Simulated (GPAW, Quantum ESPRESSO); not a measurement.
**Bi2O3 (P-3m1): the O K absorption edge**

Do two independent programs agree on the O K edge of Bi2O3 (P-3m1)? The same cell and functional are run with XSpectra and with GPAW.

Calculated with Quantum ESPRESSO 7.5; core-hole supercells, plane-wave PAW LDA, without spin-orbit coupling (first program; GPAW 26.7.0 follows as the second).

### Step 1. The starting structure

The structure is trigonal, space group P-3m1 (No. 164). Conventional cell: a = 3.854 Å, b = 3.854 Å, c = 5.927 Å, α = 90.00°, β = 90.00°, γ = 120.00°. Nearest to Bi lie 7 O at 2.30 to 2.65 Å. Nearest to O lie 6 Bi at 2.65 Å. Nearest to O lie 4 Bi at 2.30 to 2.34 Å. Farther neighbours and most contacts between anions are not listed.

As a file:

```cif
data_structure
_symmetry_space_group_name_H-M 'P-3m1'
_symmetry_Int_Tables_number 164
_cell_length_a 3.8535
_cell_length_b 3.8535
_cell_length_c 5.9273
_cell_angle_alpha 90.000
_cell_angle_beta 90.000
_cell_angle_gamma 120.000
_cell_volume 76.23
loop_
_atom_site_label
_atom_site_type_symbol
_atom_site_symmetry_multiplicity
_atom_site_Wyckoff_symbol
_atom_site_fract_x
_atom_site_fract_y
_atom_site_fract_z
_atom_site_occupancy
Bi1 Bi 2 d 0.33333 0.66667 0.24352 1
O1 O 1 a 0.00000 0.00000 0.00000 1
O2 O 2 d 0.33333 0.66667 0.63152 1
```

### Step 2. The field without a hole (Quantum ESPRESSO)

A plain self-consistent run shows whether there is a gap, which decides the set-up of the core-hole run.

The PAW data sets are made with ld1.x, with reconstruction data.

The input, scf.in:

```
&control
   calculation='scf', prefix='x', pseudo_dir='../pp', outdir='tmp', tprnfor=.true.
/
&system
   ibrav=0, nat=5, ntyp=3, nbnd=29
   ecutwfc=50, ecutrho=510
   occupations='smearing', smearing='mv', degauss=0.015
/
&electrons
   conv_thr=5.0e-08, electron_maxstep=120
   mixing_beta=0.5
/
ATOMIC_SPECIES
Bi 1.0 Bi.lda-dn-kjpaw.UPF
O3 1.0 O.lda-n-kjpaw.UPF
O 1.0 O.lda-n-kjpaw.UPF
CELL_PARAMETERS angstrom
  3.85352317 0.00000000 0.00000000
  -1.92676158 3.33724896 0.00000000
  0.00000000 0.00000000 5.92725986
ATOMIC_POSITIONS crystal
Bi   0.33333333 0.66666667 0.24351765
Bi   0.66666667 0.33333333 0.75648235
O3   0.00000000 0.00000000 0.00000000
O    0.33333333 0.66666667 0.63151871
O    0.66666667 0.33333333 0.36848129
K_POINTS automatic
8 8 5 0 0 0
```

The run is started by

```sh
$ OMP_NUM_THREADS=1 mpirun --oversubscribe --bind-to none -np 4 pw.x -nk 4 -in scf.in > scf.out
```

What it wrote:

```text
     [... banner and references ...]
using ibrav=0 with symmetry is DISCOURAGED, use correct ibrav instead

     G-vector sticks info
     --------------------

     Using Slab Decomposition

     bravais-lattice index     =            0
     lattice parameter (alat)  =       7.2821  a.u.
     unit-cell volume          =     514.3955 (a.u.)^3
     number of atoms/cell      =            5
     number of atomic types    =            3
     number of electrons       =        48.00
     number of Kohn-Sham states=           29
     kinetic-energy cutoff     =      50.0000  Ry
     charge density cutoff     =     510.0000  Ry
     scf convergence threshold =      5.0E-08
     mixing beta               =       0.5000
     number of iterations used =            8  plain     mixing
     Exchange-correlation= SLA  PZ   NOGX NOGC
                           (   1   1   0   0   0   0   0)

     celldm(1)=   7.282103  celldm(2)=   0.000000  celldm(3)=   0.000000
     celldm(4)=   0.000000  celldm(5)=   0.000000  celldm(6)=   0.000000

     crystal axes: (cart. coord. in units of alat)
               a(1) = (   1.000000   0.000000   0.000000 )
               a(2) = (  -0.500000   0.866025   0.000000 )
               a(3) = (   0.000000   0.000000   1.538140 )

     reciprocal axes: (cart. coord. in units 2 pi/alat)
               b(1) = (  1.000000  0.577350 -0.000000 )
               b(2) = (  0.000000  1.154701  0.000000 )
               b(3) = (  0.000000 -0.000000  0.650136 )

     PseudoPot. #1 for Bi:     Pseudo is Projector augmented-wave + core cor, Zval = 15.0

     ../pp/O.lda-n-kjpaw.UPF
     Pseudo is Projector augmented-wave + core cor, Zval =  6.0
     Shape of augmentation charge: PSQ
     Using radial grid of 1095 points,  4 beta functions with:
                l(1) =   0
                l(2) =   0
                l(3) =   1
                l(4) =   1
     Q(r) pseudized with 0 coefficients

     ../pp/O.lda-n-kjpaw.UPF
     Pseudo is Projector augmented-wave + core cor, Zval =  6.0
     Shape of augmentation charge: PSQ
     Using radial grid of 1095 points,  4 beta functions with:
                l(1) =   0
                l(2) =   0
                l(3) =   1
                l(4) =   1
     Q(r) pseudized with 0 coefficients

     atomic species   valence    mass     pseudopotential
     Bi               15.00     1.00000     Bi( 1.00)
     O3                6.00     1.00000     O ( 1.00)
     O                 6.00     1.00000     O ( 1.00)

     12 Sym. Ops., with inversion, found

   Cartesian axes

     site n.     atom                  positions (alat units)
         1        Bi     tau(   1) = (  -0.0000000   0.5773503   0.3745643  )
         2        Bi     tau(   2) = (   0.5000000   0.2886751   1.1635761  )
         3        O3     tau(   3) = (   0.0000000   0.0000000   0.0000000  )
         4        O      tau(   4) = (  -0.0000000   0.5773503   0.9713645  )
         5        O      tau(   5) = (   0.5000000   0.2886751   0.5667760  )

     number of k points=    40  Marzari-Vanderbilt smearing, width (Ry)=  0.0150
                       cart. coord. in units 2pi/alat
        k(    1) = (   0.0000000   0.0000000   0.0000000), wk =   0.0062500
        k(    2) = (   0.0000000   0.0000000   0.1300271), wk =   0.0125000
        k(    3) = (   0.0000000   0.0000000   0.2600543), wk =   0.0125000
        k(    4) = (   0.0000000   0.1443376   0.0000000), wk =   0.0375000
        k(    5) = (   0.0000000   0.1443376   0.1300271), wk =   0.0375000
[...]
k(   38) = (  -0.1250000   0.3608439  -0.2600543), wk =   0.0750000
        k(   39) = (  -0.1250000   0.5051815  -0.1300271), wk =   0.0750000
        k(   40) = (  -0.1250000   0.5051815  -0.2600543), wk =   0.0750000

     Dense  grid:    99963 G-vectors     FFT dimensions: (  54,  54,  81)

     Smooth grid:    24615 G-vectors     FFT dimensions: (  36,  36,  54)

[...]
iteration # 13     ecut=    50.00 Ry     beta= 0.50
     Davidson diagonalization with overlap
     ethr =  1.58E-10,  avg # of iterations =  4.8

     total energy              =   -1889.35841088 Ry
     estimated scf accuracy    <       0.00000007 Ry

     iteration # 14     ecut=    50.00 Ry     beta= 0.50
     Davidson diagonalization with overlap
     ethr =  1.50E-10,  avg # of iterations =  2.2

     End of self-consistent calculation

          k = 0.0000 0.0000 0.0000 (  3043 PWs)   bands (ev):

   -11.5743 -11.4427 -11.4308 -11.4308 -11.4233 -11.4233 -11.4120 -11.4120
   -11.3412 -11.3412  -8.0584  -5.8701  -5.4000   1.0393   2.9770   6.4033
     6.9912   6.9912   8.3638   8.3638   8.8305   8.8305   8.9481  10.5878
    13.2042  15.1105  15.1105  15.4841  15.4841

          k = 0.0000 0.0000 0.1300 (  3079 PWs)   bands (ev):

   -11.5691 -11.4443 -11.4387 -11.4387 -11.4275 -11.4275 -11.3971 -11.3971
   -11.3447 -11.3447  -8.0078  -6.0930  -5.2668   1.1344   2.9433   6.4801
[...]
12.8461  14.4827  14.4827  16.0303  16.1887

          k = 0.0000 0.0000 0.2601 (  3110 PWs)   bands (ev):

[...]
12.3746  14.0211  14.0211  15.5929  16.7840

          k = 0.0000 0.1443 0.0000 (  3054 PWs)   bands (ev):

[...]
13.4248  14.7496  15.1252  15.1330  15.8654

          k = 0.0000 0.1443 0.1300 (  3055 PWs)   bands (ev):

[...]
13.0419  13.9992  15.0544  15.8435  16.0238

[...]
k = 0.0000-0.5774 0.0000 (  3082 PWs)   bands (ev):

[...]
k = 0.0000-0.5774 0.1300 (  3082 PWs)   bands (ev):

[...]
k = 0.0000-0.5774 0.2601 (  3058 PWs)   bands (ev):

[...]
k = 0.2500 0.5774 0.0000 (  3078 PWs)   bands (ev):

[...]
k = 0.2500 0.5774 0.1300 (  3075 PWs)   bands (ev):

[...]
k = 0.2500 0.5774 0.2601 (  3077 PWs)   bands (ev):

[...]
k = 0.0000 0.1443-0.1300 (  3055 PWs)   bands (ev):

[...]
k = 0.0000 0.1443-0.2601 (  3070 PWs)   bands (ev):

[...]
k = 0.0000 0.2887-0.1300 (  3064 PWs)   bands (ev):

[...]
k = 0.0000 0.2887-0.2601 (  3060 PWs)   bands (ev):

[...]
k = 0.0000 0.4330-0.1300 (  3078 PWs)   bands (ev):

[...]
k = 0.0000 0.4330-0.2601 (  3065 PWs)   bands (ev):

[...]
k =-0.1250 0.3608-0.1300 (  3071 PWs)   bands (ev):

[...]
k =-0.1250 0.3608-0.2601 (  3073 PWs)   bands (ev):

[...]
13.0689  14.1533  15.3143  15.5804  16.6400

          k =-0.1250 0.5052-0.1300 (  3083 PWs)   bands (ev):

[...]
13.3385  15.3703  15.5319  16.0865  16.3833

          k =-0.1250 0.5052-0.2601 (  3065 PWs)   bands (ev):

   -11.6020 -11.5688 -11.4511 -11.4201 -11.4146 -11.3832 -11.3750 -11.3644
   -11.3550 -11.3445  -6.7431  -6.0015  -5.1043   0.0708   1.1363   5.3808
     6.4007   6.9259   7.2538   8.0121   8.7839   9.4067   9.6558  10.4681
    12.8155  15.0791  15.6476  15.8481  16.3903

     the Fermi energy is    11.7382 ev

!    total energy              =   -1889.35841088 Ry
     total all-electron energy =    -86526.753987 Ry
     estimated scf accuracy    <          3.3E-09 Ry
     smearing contrib. (-TS)   =       0.00000002 Ry
     internal energy E=F+TS    =   -1889.35841090 Ry

     The total energy is F=E-TS. E is the sum of the following terms:
     one-electron contribution =     -81.60616116 Ry
     hartree contribution      =      80.96764182 Ry
     xc contribution           =     -86.25765462 Ry
     ewald contribution        =    -307.75720923 Ry
     one-center paw contrib.   =   -1494.70502772 Ry

     convergence has been achieved in  14 iterations

     Forces acting on atoms (cartesian axes, Ry/au):

     atom    1 type  1   force =     0.00000000    0.00000000   -0.00113387
     atom    2 type  1   force =     0.00000000    0.00000000    0.00113387
     atom    3 type  2   force =     0.00000000   -0.00000000    0.00000000
     atom    4 type  3   force =     0.00000000    0.00000000    0.00024972
     atom    5 type  3   force =     0.00000000    0.00000000   -0.00024972

     Total force =     0.001642     Total SCF correction =     0.000016

     XML data file, charge density, pseudopotentials, collected wavefunctions

=------------------------------------------------------------------------------=
   JOB DONE.
=------------------------------------------------------------------------------=
```

Wall time 25 s (4 MPI ranks of Arm Neoverse V2, shared host); peak memory 0.19 GiB.

Absorbing atoms carry a label of their own (element plus a letter or digit), as the spectrum program needs them as separate species.

The mesh shows a gap of 1.26 eV, so the hole is first treated in a charged cell, without the excited electron.

### Step 3. Spectrum without a core hole, O atom 3 (Quantum ESPRESSO)

Without a hole the spectrum is the empty density of states of the right symmetry on the absorber, weighted by matrix elements. It needs only the small cell and serves as the baseline.

The absorber has 6 Bi at 2.65 Å (octahedral, site symmetry -3m).

The input, xspectra.in:

```
&input_xspectra
   calculation='xanes_dipole', edge='K'
   prefix='x', outdir='tmp', xiabs=2, xe0=11.6131
   xonly_plot=.false., x_save_file='xanes.sav'
   xniter=3000, xcheck_conv=20, xerror=0.005
   xcoordcrys=.false., xepsilon(1)=1, xepsilon(2)=0, xepsilon(3)=0
/
&plot
   xnepoint=413, xemin=-10, xemax=45, terminator=.true., cut_occ_states=.true.
   xgamma=0.4
/
&pseudos
   filecore='../O.wfc'
/
&cut_occ
   cut_desmooth=0.1, cut_stepl=0.05, cut_stepu=0.05, cut_ierror=1e-5
/
7 7 4 0 0 0
```

The run is started by

```sh
$ OMP_NUM_THREADS=1 mpirun --oversubscribe --bind-to none -np 4 xspectra.x -nk 4 -in xspectra.in > xspectra.out
```

What it wrote:

```text
     [... banner and references ...]
Reading input_file

     calculation: xanes_dipole

     xepsilon  [cartesian coordinates]:   1.000000   0.000000   0.000000

     xonly_plot: FALSE
        => complete calculation: Lanczos + spectrum plot

     filecore (core-wavefunction file): ../O.wfc

     main plot parameters:
        cut_occ_states: TRUE
        gamma_mode:  constant
        -> using xgamma [eV]:  0.40
        xemin [eV]: -10.00
        xemax [eV]:  45.00
        xnepoint:  413
        xe0 [eV]:  11.613100 (energy zero read in input file)

[...]
Results of STEP 1 successfully written in x_save_file
     x_save_file name:
     ->  xanes.sav
     x_save_file version:  2

     ... End STEP 1 ...

     ... Begin STEP 2 ...

     The spectrum is calculated using the following parameters:
        xe0 [eV]:   11.6131
        the occupied states are elimintate from the spectrum
        xemin [eV]: -10.00
        xemax [eV]:  45.00
        xnepoint:  413
        constant broadening parameter [eV]:    0.400
        Core level energy [eV]:  -543.1
         (from electron binding energy of neutral atoms in X-ray data booklet)

     Cross-section successfully written in xanes.dat

     ... End STEP 2 ...

                                END JOB XSpectra
```

Wall time 66 s (4 MPI ranks); peak memory 0.15 GiB; 4.4 min of CPU time.

The O K spectrum, O atom 3, no core hole (energy from the lowest empty level; intensity scaled to a mean of 1 over the first 20 eV; the points at xe0, where the cut of filled states can leave a spike, are interpolated; polarised curves are means over the symmetry-equivalent atoms):

| E (eV) | isotropic | ε ⊥ c | ε ∥ c |
| --- | --- | --- | --- |
| -2.0 | 0.07 | 0.07 | 0.07 |
| -1.5 | 0.09 | 0.09 | 0.08 |
| -1.0 | 0.11 | 0.11 | 0.11 |
| -0.5 | 0.17 | 0.16 | 0.18 |
| 0.0 | 0.27 | 0.26 | 0.30 |
| 0.5 | 0.54 | 0.51 | 0.60 |
| 1.0 | 0.98 | 0.93 | 1.07 |
| 1.5 | 1.13 | 1.13 | 1.14 |
| 2.0 | 1.51 | 1.70 | 1.14 |
| 2.5 | 2.00 | 2.13 | 1.74 |
| 3.0 | 2.93 | 3.24 | 2.32 |
| 3.5 | 3.19 | 3.57 | 2.44 |
| 4.0 | 3.06 | 3.08 | 3.02 |
| 4.5 | 2.69 | 2.29 | 3.50 |
| 5.0 | 1.58 | 1.44 | 1.87 |
| 5.5 | 0.67 | 0.63 | 0.77 |
| 6.0 | 0.39 | 0.37 | 0.44 |
| 6.5 | 0.34 | 0.31 | 0.41 |
| 7.0 | 0.41 | 0.34 | 0.55 |
| 7.5 | 0.39 | 0.30 | 0.59 |
| 8.0 | 0.30 | 0.23 | 0.45 |
| 8.5 | 0.23 | 0.20 | 0.28 |
| 9.0 | 0.24 | 0.22 | 0.26 |
| 9.5 | 0.30 | 0.27 | 0.34 |
| 10.0 | 0.42 | 0.35 | 0.55 |
| 10.5 | 0.57 | 0.45 | 0.79 |
| 11.0 | 0.53 | 0.47 | 0.63 |
| 11.5 | 0.66 | 0.60 | 0.78 |
| 12.0 | 0.74 | 0.58 | 1.05 |
| 12.5 | 0.93 | 0.71 | 1.36 |
| 13.0 | 1.01 | 0.76 | 1.50 |
| 13.5 | 0.98 | 0.93 | 1.08 |
| 14.0 | 1.11 | 1.21 | 0.90 |
| 14.5 | 1.20 | 1.42 | 0.75 |
| 15.0 | 1.29 | 1.59 | 0.69 |
| 15.5 | 1.01 | 1.20 | 0.64 |
| 16.0 | 0.90 | 1.13 | 0.42 |
| 16.5 | 0.84 | 1.08 | 0.37 |
| 17.0 | 0.70 | 0.85 | 0.38 |
| 17.5 | 0.81 | 1.02 | 0.41 |
| 18.0 | 0.83 | 0.95 | 0.60 |
| 18.5 | 0.73 | 0.70 | 0.78 |
| 19.0 | 0.62 | 0.58 | 0.71 |
| 19.5 | 0.73 | 0.62 | 0.94 |
| 20.0 | 0.77 | 0.59 | 1.13 |
| 20.5 | 0.79 | 0.72 | 0.93 |
| 21.0 | 0.90 | 0.92 | 0.85 |
| 21.5 | 0.81 | 0.87 | 0.70 |
| 22.0 | 0.69 | 0.73 | 0.63 |
| 22.5 | 0.65 | 0.65 | 0.66 |
| 23.0 | 0.61 | 0.61 | 0.59 |
| 23.5 | 0.64 | 0.65 | 0.61 |
| 24.0 | 0.85 | 0.84 | 0.86 |
| 24.5 | 1.14 | 1.09 | 1.24 |
| 25.0 | 1.41 | 1.18 | 1.85 |
| 25.5 | 1.18 | 0.85 | 1.84 |
| 26.0 | 0.77 | 0.69 | 0.93 |
| 26.5 | 0.57 | 0.58 | 0.55 |
| 27.0 | 0.46 | 0.50 | 0.38 |
| 27.5 | 0.40 | 0.44 | 0.31 |
| 28.0 | 0.43 | 0.45 | 0.38 |
| 28.5 | 0.49 | 0.51 | 0.45 |
| 29.0 | 0.53 | 0.56 | 0.47 |
| 29.5 | 0.54 | 0.55 | 0.51 |
| 30.0 | 0.54 | 0.53 | 0.56 |
| 30.5 | 0.55 | 0.52 | 0.63 |
| 31.0 | 0.58 | 0.50 | 0.74 |
| 31.5 | 0.64 | 0.53 | 0.86 |
| 32.0 | 0.60 | 0.55 | 0.71 |

Main maxima below 24 eV (height): 3.4 eV (3.25), 7.0 eV (0.41), 14.9 eV (1.32), 17.9 eV (0.84) and 21.1 eV (0.91). A K edge sees empty p states on the absorber.

### Step 4. Another broadening

The final state's lifetime shortens with energy, so measured features broaden above the edge; the saved Lanczos coefficients are redrawn with a width that grows.

The input, xspectra_plot.in:

```
&input_xspectra
   calculation='xanes_dipole', edge='K'
   prefix='x', outdir='tmp', xiabs=2, xe0=11.6131
   xonly_plot=.true., x_save_file='xanes.sav'
   xniter=3000, xcheck_conv=20, xerror=0.005
   xcoordcrys=.false., xepsilon(1)=1, xepsilon(2)=0, xepsilon(3)=0
/
&plot
   xnepoint=413, xemin=-10, xemax=45, terminator=.true., cut_occ_states=.true.
   gamma_mode='variable', gamma_energy(1)=4, gamma_energy(2)=25, gamma_value(1)=0.3, gamma_value(2)=2.5
/
&pseudos
   filecore='../O.wfc'
/
&cut_occ
   cut_desmooth=0.1, cut_stepl=0.05, cut_stepu=0.05, cut_ierror=1e-5
/
7 7 4 0 0 0
```

The run is started by

```sh
$ OMP_NUM_THREADS=1 xspectra.x -in xspectra_plot.in > xspectra_plot.out
```

What it wrote:

```text
     [... banner and references ...]
Reading input_file
     -------------------------------------------------------------------------

     calculation: xanes_dipole

     xonly_plot: TRUE
        => only the spectrum plot

     main plot parameters:
        cut_occ_states: TRUE
        gamma_mode:  variable
        -> first, constant up to point ( 4.00, 0.30) [eV]
        -> then, linear up to point (25.00, 2.50) [eV]
        -> finally, constant up to xemax
        xemin [eV]: -10.00
        xemax [eV]:  45.00
        xnepoint:  413
[...]
xemin [eV]: -10.00
        xemax [eV]:  45.00
        xnepoint:  413
        energy-dependent broadening parameter:
         -> first, constant up to point ( 4.00, 0.30) [eV]
         -> then, linear up to point (25.00, 2.50) [eV]
         -> finally, constant up to xemax
        Core level energy [eV]:  -543.1
         (from electron binding energy of neutral atoms in X-ray data booklet)

     Cross-section successfully written in xanes.dat

     -------------------------------------------------------------------------
                                END JOB XSpectra
     -------------------------------------------------------------------------
[key lines of the parts left out:]
Fermi level [eV]:  10.9849
```

The job ended after 4.4 s (1 MPI rank; peak memory 0.04 GiB).

With a Lorentzian half width 0.3 eV up to 4 eV, rising linearly to 2.5 eV at 25 eV (counted from xe0, 0.6 eV below the zero used here), the maxima are 3.3 eV (3.51) and 14.5 eV (0.95).

### Step 5. Supercell without a hole, the energy reference (Quantum ESPRESSO)

The photon energy needs a difference of total energies, so the cell and mesh of the coming hole run are first run without a hole.

The input, scf.in:

```
&control
   calculation='scf', prefix='x', pseudo_dir='../pp', outdir='tmp', tprnfor=.true.
/
&system
   ibrav=0, nat=15, ntyp=2, nbnd=76
   ecutwfc=50, ecutrho=510
   occupations='fixed'
/
&electrons
   conv_thr=1.5e-07, electron_maxstep=120
   mixing_beta=0.5
/
ATOMIC_SPECIES
Bi 1.0 Bi.lda-dn-kjpaw.UPF
O 1.0 O.lda-n-kjpaw.UPF
CELL_PARAMETERS angstrom
  -5.78028475 3.33724896 0.00000000
  -5.78028475 -3.33724896 0.00000000
  3.85352317 0.00000000 5.92725986
ATOMIC_POSITIONS crystal
Bi   0.41450588 0.74783922 0.24351765
Bi   0.74783922 0.08117255 0.24351765
Bi   0.08117255 0.41450588 0.24351765
Bi   0.25216078 0.91882745 0.75648235
Bi   0.58549412 0.25216078 0.75648235
Bi   0.91882745 0.58549412 0.75648235
O    0.00000000 0.00000000 0.00000000
O    0.33333333 0.33333333 0.00000000
O    0.66666667 0.66666667 0.00000000
O    0.54383957 0.87717290 0.63151871
O    0.87717290 0.21050624 0.63151871
O    0.21050624 0.54383957 0.63151871
O    0.12282710 0.78949376 0.36848129
O    0.45616043 0.12282710 0.36848129
O    0.78949376 0.45616043 0.36848129
K_POINTS automatic
4 4 4 0 0 0
```

The run is started by

```sh
$ OMP_NUM_THREADS=1 mpirun --oversubscribe --bind-to none -np 4 pw.x -nk 4 -in scf.in > scf.out
```

What it wrote:

```text
     [... banner and references ...]
[banner, memory and clock lines left out]
Found identity + (  0.3333  0.3333  0.0000) symmetry
     This is a supercell, fractional translations are disabled
     using ibrav=0 with symmetry is DISCOURAGED, use correct ibrav instead

     G-vector sticks info

     bravais-lattice index     =            0
     lattice parameter (alat)  =      12.6130  a.u.
     unit-cell volume          =    1543.1865 (a.u.)^3
     number of atoms/cell      =           15
[...]
atom    2 type  1   force =    -0.00000048   -0.00000384   -0.00134319
     atom    3 type  1   force =    -0.00000308    0.00000234   -0.00134319
[...]
atom   14 type  2   force =    -0.00000063   -0.00000087   -0.00033030
     atom   15 type  2   force =     0.00000107   -0.00000011   -0.00033030

     Total force =     0.003388     Total SCF correction =     0.001517
     SCF correction compared to forces is large: reduce conv_thr to get better values

     XML data file, charge density, pseudopotentials, collected wavefunctions
[key lines of the parts left out:]
!    total energy              =   -5668.07518217 Ry
convergence has been achieved in  21 iterations
```

Elapsed: 2.5 min, on 4 MPI ranks; peak memory 0.49 GiB; 9.9 min of CPU time.

Reference energy: -3531769.384 eV with the cores included.

(Part 1 of 6 ends here.)

[Banner, clock and machine lines of the logs are left out without a mark of their own.]

[Logs are printed without paths, hosts, clocks, repeated set-up lines and the standing remarks that a program may print on its own settings, such as how far it seeks lower states.]

[Hosts, paths, dates, database ids (printed as entryN), source tags and the programs' standing remarks are cut or masked in the printed files.]

[Lists of maxima count a maximum above −3 eV only where it reaches 4 % of the highest in the window and stands out from its surroundings by 2 % of it (1.5 % where it reaches 55 %); shoulders and weaker maxima are passed over, and of the rest the first, up to two pre-edge ones and the few strongest are named.]
